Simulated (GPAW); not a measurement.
# Derivative discontinuity of the GLLB-SC gap in layered PtSe₂, estimated from a free-electron valence band

## Problem

PtSe₂ crystallises in the layered 1T structure: sheets of platinum, each between two sheets of selenium, held to one another by weak forces. Its gap depends strongly on the number and spacing of the layers, which makes the material interesting for infrared detectors and transistors. Such devices need the fundamental gap, the cost of taking an electron from one place in the crystal and adding it at another. A Kohn-Sham gap, the distance between filled and empty levels in one fixed potential, lacks the jump of the potential when an electron is added. The GLLB-SC potential supplies an explicit but approximate expression for this derivative discontinuity.

Consider the bulk stack with the data below.

| quantity | symbol | value | unit | origin |
| --- | --- | --- | --- | --- |
| volume of the cell | $V$ | 69.65 | Å³ | from the cell |
| valence electrons in the cell: 1 Pt × 10 + 2 Se × 6 | $N$ | 22 | – | counted from the periodic table |
| origin of the cell | $\text{cell}$ | relaxed in the database | – | structure |
| k-point mesh of the calculation | $\mathbf{k}$ | 6×6×4 | – | setting of the run |
| Kohn-Sham gap of the GLLB-SC potential on the mesh | $E_g^{KS}$ | 0.7099 | eV | computed [1] |
| gap with PBE along the band path (indirect) | $E_g^0$ | 0.5805 | eV | computed [2] |

[1] Computed: GPAW 26.7.0, DFT, GLLB-SC with its derivative discontinuity, plane waves, PAW.

[2] Computed: GPAW 26.7.0, DFT, PBE, plane waves, PAW.

Constants: $\hbar^2/2m_0$ = 3.81 eV Å²; $e^2/4\pi\varepsilon_0$ = 14.4 eV Å; $E_h$ = 27.211 eV.

1. Find the constant that links the response potential to the level energies, and the largest discontinuity the Kohn-Sham gap allows.
2. Find the depth to which the valence levels reach if they are spread like those of free electrons.
3. Estimate the discontinuity and the fundamental gap.
4. Decide how the choice of gap and cell volume affects the estimate.

## The jump of the response potential

GLLB writes the response part of the exchange potential as a sum over filled states,

$$v_{\rm resp}(\mathbf r)=\sum_i K\sqrt{\varepsilon_r-\varepsilon_i}\,\frac{|\psi_i(\mathbf r)|^2}{n(\mathbf r)},$$

with the reference level $\varepsilon_r$ at the valence top. The electron gas fixes $K$. There $v_{\rm resp}=k_F/2\pi$ in atomic units, while the average of $\sqrt{\varepsilon_F-\varepsilon}$ over the Fermi sphere is $3\pi k_F/(16\sqrt2)$. Their ratio is $K=8\sqrt2/(3\pi^2)$, in units of the root of the Hartree energy:

$$K=\frac{8\sqrt2}{3\pi^2}\sqrt{27.211\ \text{eV}}=1.993\ \text{eV}^{1/2}.$$

An added electron moves $\varepsilon_r$ to the conduction bottom. For a level at depth $d_i$ below the valence top, the root grows from $\sqrt{d_i}$ to $\sqrt{E_g^{KS}+d_i}$. The expectation value of the jump in the lowest empty state $\psi_c$ is

$$\Delta_x=K\sum_i w_i\left[\sqrt{E_g^{KS}+d_i}-\sqrt{d_i}\right],\qquad w_i=\int|\psi_c|^2\,\frac{|\psi_i|^2}{n}\,d^3r .$$

The weights add up to one, because the filled densities add up to $n$. The bracket is largest at $d_i=0$, so all weight at the valence top gives the bound

$$\Delta^{\max}=K\sqrt{E_g^{KS}}=1.993\times\sqrt{0.7099}=1.68\ \text{eV}.$$

## The depth of the valence levels

Two approximations replace the true orbitals: all outer valence states receive equal weight, and their depths follow a free-electron band, $g(d)\propto\sqrt{W-d}$. The density is

$$n=\frac NV=\frac{22}{69.65\ \text{Å}^3}=0.3159\ \text{Å}^{-3},$$

and the width is

$$W=\frac{\hbar^2}{2m_0}(3\pi^2n)^{2/3}=3.81\times(9.353)^{2/3}=16.9\ \text{eV}.$$

The same density can be expressed as a free-electron plasma energy, which does not enter $\Delta_x$:

$$\hbar\omega_p=\sqrt{8\pi n\,\frac{e^2}{4\pi\varepsilon_0}\,\frac{\hbar^2}{2m_0}}=\sqrt{7.939\times14.4\times3.81}=20.87\ \text{eV}.$$

## Adding up the levels

The band is cut into six slices, narrow near the top where the bracket changes fastest. A slice from $aW$ to $bW$ holds the share $(1-a)^{3/2}-(1-b)^{3/2}$ of the states, and the bracket is taken at its middle. For the first slice the depth is $0.02\times16.9=0.338$ eV, the bracket is $\sqrt{0.7099+0.338}-\sqrt{0.338}=0.442\ \text{eV}^{1/2}$, and the product with the share 0.0594 is 0.0263 eV$^{1/2}$.

valence band cut into six slices of depth: share of the states, (1 − a)^{3/2} − (1 − b)^{3/2} for a slice from aW to bW, and the jump at its middle (from W and E_g):

| slice (a to b) | depth d (eV) | share | √(E_g + d) − √d | product |
| --- | --- | --- | --- | --- |
| 0 to 0.04 | 0.338 | 0.0594 | 0.442 | 0.0263 |
| 0.04 to 0.12 | 1.35 | 0.115 | 0.273 | 0.0314 |
| 0.12 to 0.25 | 3.13 | 0.176 | 0.190 | 0.0335 |
| 0.25 to 0.45 | 5.91 | 0.242 | 0.142 | 0.0343 |
| 0.45 to 0.7 | 9.72 | 0.244 | 0.112 | 0.0272 |
| 0.7 to 1 | 14.4 | 0.164 | 0.0925 | 0.0152 |

The last column adds up to $0.168\ \text{eV}^{1/2}$. Hence

$$\Delta_x=1.993\times0.168=0.335\ \text{eV},$$

$$E_g^{QP}=0.7099+0.335=1.045\ \text{eV},\qquad \frac{\Delta_x}{E_g^{KS}}=\frac{0.335}{0.7099}=0.472.$$

The sum $E_g^{QP}$ estimates the fundamental gap as GLLB-SC gives it; how close that comes to the gap of a many-body calculation is a separate question. The discontinuity is about a fifth of its bound because most levels lie much deeper than the gap is wide. For these the bracket tends to $E_g^{KS}/(2\sqrt d)$, which is linear in the gap.

## What the gap and the volume do to the estimate

The derivative with respect to the gap is $K$ times the average of $1/(2\sqrt{E_g^{KS}+d})$, about 0.4 with the six slices. The PBE gap along the band path is lower than the gap used here by about 0.13 eV; putting it in would lower $\Delta_x$ by roughly 0.06 eV. The difference comes mainly from the sampling, not from the functional: the coarse mesh misses the band edges that the path finds.

In relative terms, $\Delta_x$ grows about as the 0.9 power of the gap. Scaling $E_g^{KS}$ and $W$ together scales $\Delta_x$ by the root of the factor, so the two exponents add up to one half, and $\Delta_x$ falls about as $W^{-0.4}$. Since $W\propto V^{-2/3}$, a volume wrong by a tenth shifts the estimate by only about 3 % at fixed gap. The spacing of the layers matters far more through the gap itself.

| step | symbol | value | unit |
| --- | --- | --- | --- |
| valence-electron density | $n$ | 0.3159 | 1/Å³ |
| free-electron plasma energy | $\hbar\omega_p$ | 20.87 | eV |
| constant in eV^(1/2) | $K$ | 1.993 | eV^(1/2) |
| free-electron width of the valence band | $W$ | 16.9 | eV |
| bound | $\Delta^{\max}$ | 1.68 | eV |
| sum of the products | $\sum$ | 0.168 | eV^(1/2) |
| derivative discontinuity | $\Delta_x$ | 0.335 | eV |
| fundamental gap | $E_g^{QP}$ | 1.045 | eV |
| ratio to the Kohn-Sham gap | $\Delta_x/E_g^{KS}$ | 0.472 | – |

## Against the true orbitals

| quantity | by hand | reference | unit | hand value less reference |
| --- | --- | --- | --- | --- |
| discontinuity, against the program's value from the true orbitals | 0.335 | 0.277 (a) | eV | +0.0580 (+21 %) |
| gap, against the program's sum | 1.045 | 0.9871 (a) | eV | +0.058 (+5.9 %) |

(a) Full calculation, as in [1].

The reference is a calculation with the same functional, which evaluates the jump with the computed orbitals. The estimate is 0.058 eV too high, or 21 %. The smaller percentage for the total gap is no separate success: both sums contain the same Kohn-Sham gap.

The comparison therefore tests the weights and depths of the levels, not the GLLB-SC potential itself. Near the nuclei the density $n$ belongs mostly to deep levels, and the lowest empty state, built from Pt d and Se p orbitals, has part of its density there. That part of the weight goes to levels whose bracket is small. At a depth of 100 eV the bracket is about 0.04 eV$^{1/2}$, a fifth of the average found above. Moving roughly a fifth of the weight to such levels would remove the whole miss. The sign of this effect is argued from the formula; its size here is conjectured.

The free-electron spread errs the other way. Eighteen of the 22 electrons fill the Pt d and Se p levels, roughly the upper half of $W$, where the model places only about two thirds of the states. Correcting this would raise the estimate by perhaps a tenth, so the two approximations partly cancel.

Within GLLB-SC, then, the discontinuity of this cell is about 0.3 eV, a substantial addition to the Kohn-Sham gap. As a prediction of the fundamental gap the sum is probably too low. $G_0W_0$ calculations, which treat the added electron and hole with screening, were also run on this cell. They start from a PBE gap on the mesh that nearly equals the Kohn-Sham gap used here, yet they add clearly more to it. Their gaps still shift with the cutoff of the screening and with the mesh, but all of them lie above both the hand value and the program's sum, by much more than the 0.058 eV between those two.

None of these calculations establishes a gap in the real bulk crystal, which is generally found to be semimetallic. The computed cell is larger than the measured one, which points to layers too far apart, and separating the layers opens the gap.

## Range of validity

- **Gap and coupling between layers.** The formula needs a positive Kohn-Sham gap, and the free-electron spread needs one small against $W$. When closer layers make the bands overlap, the discontinuity vanishes and a semimetal with electron and hole pockets takes over.
- **Temperature.** The thermal energy must be small against the gap. Lattice vibrations, including zero-point motion, shift the band edges; at higher temperature thermally excited carriers also matter.
- **Doping.** The jump describes one electron added to a filled valence band. In a heavily doped crystal the Fermi level lies inside a band, and screening by the carriers changes the gap.
- **Size.** In one or a few layers the gap widens and screening depends on the surroundings, which a potential built from local densities and level energies misses. A many-body calculation must then include those surroundings. The bulk cell needs a many-body calculation too if the size of its gap matters, because GLLB-SC and $G_0W_0$ disagree there.
- **Spin-orbit and electron-hole coupling.** Spin-orbit coupling splits levels of platinum and selenium, but it narrows the PBE gap of this cell by only about 0.02 eV. Optical absorption can begin below the fundamental gap because the electron and hole attract each other, which calls for an exciton calculation.

Wall times in the study that this comes from, which may hold more runs than are used here (GPAW, PtSe2, 3 atoms, cutoff 450 eV), all on 4 MPI ranks of Intel Xeon Platinum 8375C at 2.90GHz (Ice Lake), shared host:

| run | level | k-mesh | bands | screening cutoff | frequencies | wall time |
| --- | --- | --- | --- | --- | --- | --- |
| SCF | PBE | 6×6×4 | – | – | – | 6.4 s |
| bands | PBE | – | – | – | – | 9.2 s |
| states at fixed density | PBE | 6×6×4 | 457 | – | – | 22 s |
| G0W0 | PBE | 6×6×4 | 73 | 60 eV | plasmon pole | 89 s |
| G0W0 | PBE | 6×6×4 | 207 | 120 eV | plasmon pole | 6.3 min |
| SCF | GLLB-SC | 6×6×4 | – | – | – | 7.6 s |
| G0W0 | PBE | 6×6×4 | 207 | 120 eV | full frequency | 7 min |
| states at fixed density | PBE | 3×3×2 | 217 | – | – | 7.9 s |
| G0W0 | PBE | 3×3×2 | 207 | 120 eV | plasmon pole | 30 s |

Each time is that of one step. Some steps read the files of earlier runs, which need not all be listed here.

[Starting structures of one or more of these runs were taken from the Materials Project.]
